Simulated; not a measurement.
## Cost against accuracy in the optics of TaSi2

Settings are changed, step by step, from a base run on TaSi2. The cell comes from an older database entry, whose edges can differ from later determinations, mostly by under a per cent.

Main program and level: unnamed code; DFT, PBE, plane-wave PAW, default files, scalar-relativistic, independent-particle optical response without local fields.

Most raw output is cut from this account.

The database entry behind the starting cell has ideal inner coordinates that were not refined, so it need not match the best structure at ambient conditions.

## Step 1: Set-up

The structure is hexagonal, space group P6_222 (No. 180). Conventional cell: a = 4.780 Å, b = 4.780 Å, c = 6.564 Å, α = 90.00°, β = 90.00°, γ = 120.00°. Ta has 10 Si at 2.59 to 2.76 Å nearest. Nearest to Si lie 5 Si at 2.59 to 2.76 Å and 5 Ta at 2.59 to 2.76 Å. Farther neighbours are not listed.

Structure file:

```cif
data_structure
_symmetry_space_group_name_H-M 'P6_222'
_symmetry_Int_Tables_number 180
_cell_length_a 4.7800
_cell_length_b 4.7800
_cell_length_c 6.5640
_cell_angle_alpha 90.000
_cell_angle_beta 90.000
_cell_angle_gamma 120.000
_cell_volume 129.88
loop_
_atom_site_label
_atom_site_type_symbol
_atom_site_symmetry_multiplicity
_atom_site_Wyckoff_symbol
_atom_site_fract_x
_atom_site_fract_y
_atom_site_fract_z
_atom_site_occupancy
Ta1 Ta 3 d 0.00000 0.50000 0.16667 1
Si1 Si 6 j 0.33330 0.16665 0.16667 1
```

## Step 2: Spectrum

The spectrum is a sum over vertical transitions between filled and empty bands at the fixed density, so many empty bands are needed.

input.yaml

```yaml
crystal:
  lattice:
    - [4.78, 0.0, 0.0]
    - [-2.39, 4.1396014301, 0.0]
    - [0.0, 0.0, 6.564]
  atoms:
    - { symbol: Ta, position: [0.0, 0.5, 0.1666666667] }
    - { symbol: Ta, position: [0.5, 0.5, 0.8333333333] }
    - { symbol: Ta, position: [0.5, 0.0, 0.5] }
    - { symbol: Si, position: [0.3333, 0.16665, 0.1666666667] }
    - { symbol: Si, position: [0.16665, 0.83335, 0.8333333333] }
    - { symbol: Si, position: [0.83335, 0.6667, 0.5] }
    - { symbol: Si, position: [0.6667, 0.83335, 0.1666666667] }
    - { symbol: Si, position: [0.83335, 0.16665, 0.8333333333] }
    - { symbol: Si, position: [0.16665, 0.3333, 0.5] }
kpoints:
  mp_grid: { grid: [6, 6, 4] }
scf:
  occupations: { method: fermi_dirac, width: 0.05 }
hamiltonian:
  xc: pbe
  pseudopotentials: { kind: paw }
output:
  optics:
    e_range: [0, 14]
    de: 0.05
    sigma: 0.1
    drude_damping: 0.03
    nscf_kmesh: { grid: [6, 6, 3] }
    bands: { spectra_wanted_up_to: 14 }
```

Command:

```
dft run input.yaml --threads 4 --pin off --max-ram 8192MiB --backend cpu --events-out ev --progress --plain --runs-dir out
```

Run time: 3.7 min. Hardware: 4 threads of AMD EPYC 7R43, shared host; peak memory 1.5 GiB; 14 min of CPU time.

This step gave:

| Item | Value |
| --- | --- |
| main peak of the optical conductivity above 1 eV, first axis | 5.300 eV |
| Drude plasma energy, first axis | 3.386 eV |
| bands summed | 79 |
| spectra valid up to | 17.16 eV |
| program's estimate of the k-sum error in Im epsilon | 0.1 % |
| electrons in the f-sum | 54.05 |

The Im ε has structure finer than the step of the table below, so its rows give means over 0.5 eV, whole bins alone (the curve runs from 0.3 to 14 eV). Peaks (eV: height): E ∥ x or y 1.15: 20.9, 2.55: 33.1; E ∥ z 1.50: 28.9, 2.35: 25.6, 4.20: 32.2, 4.95: 28.5.

The Im ε by photon energy; means over each step:

| photon energy (eV) | E ∥ x or y | E ∥ z |
| --- | --- | --- |
| 1.0 | 18.7 | 12.1 |
| 1.5 | 17.4 | 23.5 |
| 2.0 | 21.6 | 20.6 |
| 2.5 | 31.4 | 25.2 |
| 3.0 | 24.2 | 22.6 |
| 3.5 | 22.8 | 20.0 |
| 4.0 | 19.5 | 24.7 |
| 4.5 | 21.5 | 25.3 |
| 5.0 | 21.3 | 25.8 |
| 5.5 | 18.8 | 21.6 |
| 6.0 | 15.5 | 14.7 |
| 6.5 | 12.7 | 12.0 |
| 7.0 | 9.35 | 9.29 |
| 7.5 | 7.89 | 6.64 |
| 8.0 | 6.08 | 4.67 |
| 8.5 | 4.34 | 3.55 |
| 9.0 | 3.30 | 2.97 |
| 9.5 | 2.62 | 2.56 |
| 10.0 | 1.96 | 2.04 |
| 10.5 | 1.50 | 1.60 |
| 11.0 | 1.19 | 1.30 |
| 11.5 | 0.959 | 1.07 |
| 12.0 | 0.833 | 0.820 |
| 12.5 | 0.689 | 0.653 |
| 13.0 | 0.569 | 0.523 |
| 13.5 | 0.486 | 0.424 |

## Step 3: Functional LDA

Another local or semilocal functional on the same cell shows how much of the result is the choice of functional.

This step: DFT, LDA, plane-wave PAW, default files, scalar-relativistic, independent-particle optical response without local fields.

input.yaml, as its differences from that of step 2:

```diff
@@ -20,3 +20,3 @@
 hamiltonian:
-  xc: pbe
+  xc: lda
   pseudopotentials: { kind: paw }
```

Wall time 4.2 min (4 threads); peak memory 1.4 GiB.

This step gave:

```
main peak of the optical conductivity above 1 eV, first axis : 5.240 eV
Drude plasma energy, first axis                              : 3.360 eV
spectra valid up to                                          : 17.09 eV
program's estimate of the k-sum error in Im epsilon          : 0.11 %
electrons in the f-sum                                       : 53.85
```

The runs together, line E ∥ x or y. Im ε, E ∥ x or y against photon energy; read off at these points:

| photon energy (eV) | base run | functional LDA |
| --- | --- | --- |
| 0.50 | 44.8 | 44.6 |
| 1.00 | 18.7 | 19.6 |
| 1.15 | 20.9 | 21.3 |
| 1.50 | 17.6 | 17.8 |
| 2.00 | 21.1 | 21.4 |
| 2.50 | 33.1 | 32.8 |
| 3.00 | 24.1 | 23.8 |
| 3.50 | 23.1 | 23.4 |
| 4.00 | 18.0 | 18.1 |
| 4.35 | 21.9 | 21.9 |
| 4.50 | 21.4 | 21.6 |
| 5.00 | 21.9 | 21.8 |
| 5.50 | 18.3 | 18.2 |
| 6.00 | 15.5 | 15.9 |
| 6.50 | 13.4 | 13.2 |
| 7.00 | 9.25 | 9.55 |
| 7.50 | 7.88 | 7.69 |
| 8.00 | 6.07 | 5.69 |
| 8.50 | 4.34 | 4.20 |
| 9.00 | 3.30 | 3.27 |
| 9.50 | 2.66 | 2.54 |
| 10.00 | 1.96 | 1.90 |
| 10.50 | 1.49 | 1.38 |
| 11.00 | 1.16 | 1.14 |
| 11.50 | 0.955 | 0.915 |
| 12.00 | 0.844 | 0.838 |
| 12.50 | 0.689 | 0.662 |
| 13.00 | 0.566 | 0.555 |
| 13.50 | 0.484 | 0.475 |
| 14.00 | 0.435 | 0.434 |

The conductivity's main peak above 1 eV goes from 5.30 to 5.24 eV and the Drude plasma energy along the first axis goes from 3.39 to 3.36 eV, at about the same cost.

## Step 4: Functional r2SCAN

The geometry of step 2 again, with the functional and the cutoff changed.

One rung up from the GGA: a meta-GGA.

This step: DFT, r2SCAN, plane-wave PAW, default files, scalar-relativistic, independent-particle optical response without local fields.

input.yaml, as its differences from that of step 3:

```diff
@@ -20,3 +20,3 @@
 hamiltonian:
-  xc: lda
+  xc: r2scan
   pseudopotentials: { kind: paw }
```

Total energies of two functionals don't compare. The cutoff isn't typed and follows the default for these files.

Run time: 4.8 min. Hardware: 4 threads; peak memory 1.7 GiB.

Numbers from this step:

```
main peak of the optical conductivity above 1 eV, first axis : 5.733 eV
Drude plasma energy, first axis                              : 3.403 eV
spectra valid up to                                          : 18.21 eV
electrons in the f-sum                                       : 56.84
```

The Im ε, E ∥ x or y has structure finer than the step of the table below, so its rows give means over 0.5 eV, whole bins alone (the curve runs from 0.3 to 14 eV). Peaks (eV: height): base run 1.15: 20.9, 2.55: 33.1; functional r2SCAN 1.20: 19.1, 2.70: 31.0.

The runs together, line E ∥ x or y. The Im ε, E ∥ x or y by photon energy; means over each step:

| photon energy (eV) | base run | functional r2SCAN |
| --- | --- | --- |
| 1.0 | 18.7 | 16.4 |
| 1.5 | 17.4 | 16.2 |
| 2.0 | 21.6 | 17.3 |
| 2.5 | 31.4 | 27.4 |
| 3.0 | 24.2 | 24.9 |
| 3.5 | 22.8 | 20.6 |
| 4.0 | 19.5 | 20.0 |
| 4.5 | 21.5 | 18.5 |
| 5.0 | 21.3 | 19.3 |
| 5.5 | 18.8 | 19.5 |
| 6.0 | 15.5 | 16.6 |
| 6.5 | 12.7 | 13.8 |
| 7.0 | 9.35 | 11.5 |
| 7.5 | 7.89 | 8.69 |
| 8.0 | 6.08 | 7.59 |
| 8.5 | 4.34 | 6.10 |
| 9.0 | 3.30 | 4.37 |
| 9.5 | 2.62 | 3.31 |
| 10.0 | 1.96 | 2.67 |
| 10.5 | 1.50 | 2.03 |
| 11.0 | 1.19 | 1.63 |
| 11.5 | 0.959 | 1.24 |
| 12.0 | 0.833 | 1.03 |
| 12.5 | 0.689 | 0.855 |
| 13.0 | 0.569 | 0.760 |
| 13.5 | 0.486 | 0.605 |

The conductivity's main peak above 1 eV goes from 5.30 to 5.73 eV and the Drude plasma energy along the first axis goes from 3.39 to 3.40 eV, at 1.3 times the base run's time.

## Step 5: Runs side by side

Times are for 4 threads of AMD EPYC 7R43, shared host. The series side by side:

| no. | run | main peak of the optical conductivity above 1 eV, first axis (eV) | Drude plasma energy, first axis (eV) | time | memory (GiB) |
| --- | --- | --- | --- | --- | --- |
| 1 | spectrum | 5.300 | 3.386 | 3.7 min | 1.5 |
| 2 | functional LDA | 5.240 | 3.360 | 4.2 min | 1.4 |
| 3 | functional r2SCAN | 5.733 | 3.403 | 4.8 min | 1.7 |

## Step 6: Summary of results

```yaml
main_peak_of_the_optical_conductivity_above_1_ev_first_axis: 5.30 eV
drude_plasma_energy_first_axis: 3.39 eV
```

In words: The Drude plasma energy along the first axis changes by under 1 % in “functional LDA” and “functional r2SCAN”. Along x the bare Drude plasma energy is 3.4 eV; Re ε first rises through zero at 0.78 eV, far lower, because interband transitions screen the carriers. Im ε is 17 there, so the loss peak at that energy is weak. In the base run ε includes the program's bounded estimate of what the bands above those summed add. The carriers' damping of 0.03 eV is typed, not computed; at 0.8 eV the carriers give 4 % of Im ε along the first axis; the rest comes from the sum over bands, which at low energy also holds close bands and the noise of the mesh. Spin-orbit coupling is left out although heavy atoms are present. The Fermi-Dirac width of 0.05 eV acts as an electron temperature of 580 K in the carriers' term.

[Logs are printed without paths, hosts, clocks, repeated set-up lines and the standing remarks that a program may print on its own settings, such as how far it seeks lower states.]

[Hosts, paths, dates, database ids (printed as entryN), source tags and the programs' standing remarks are cut or masked in the printed files.]
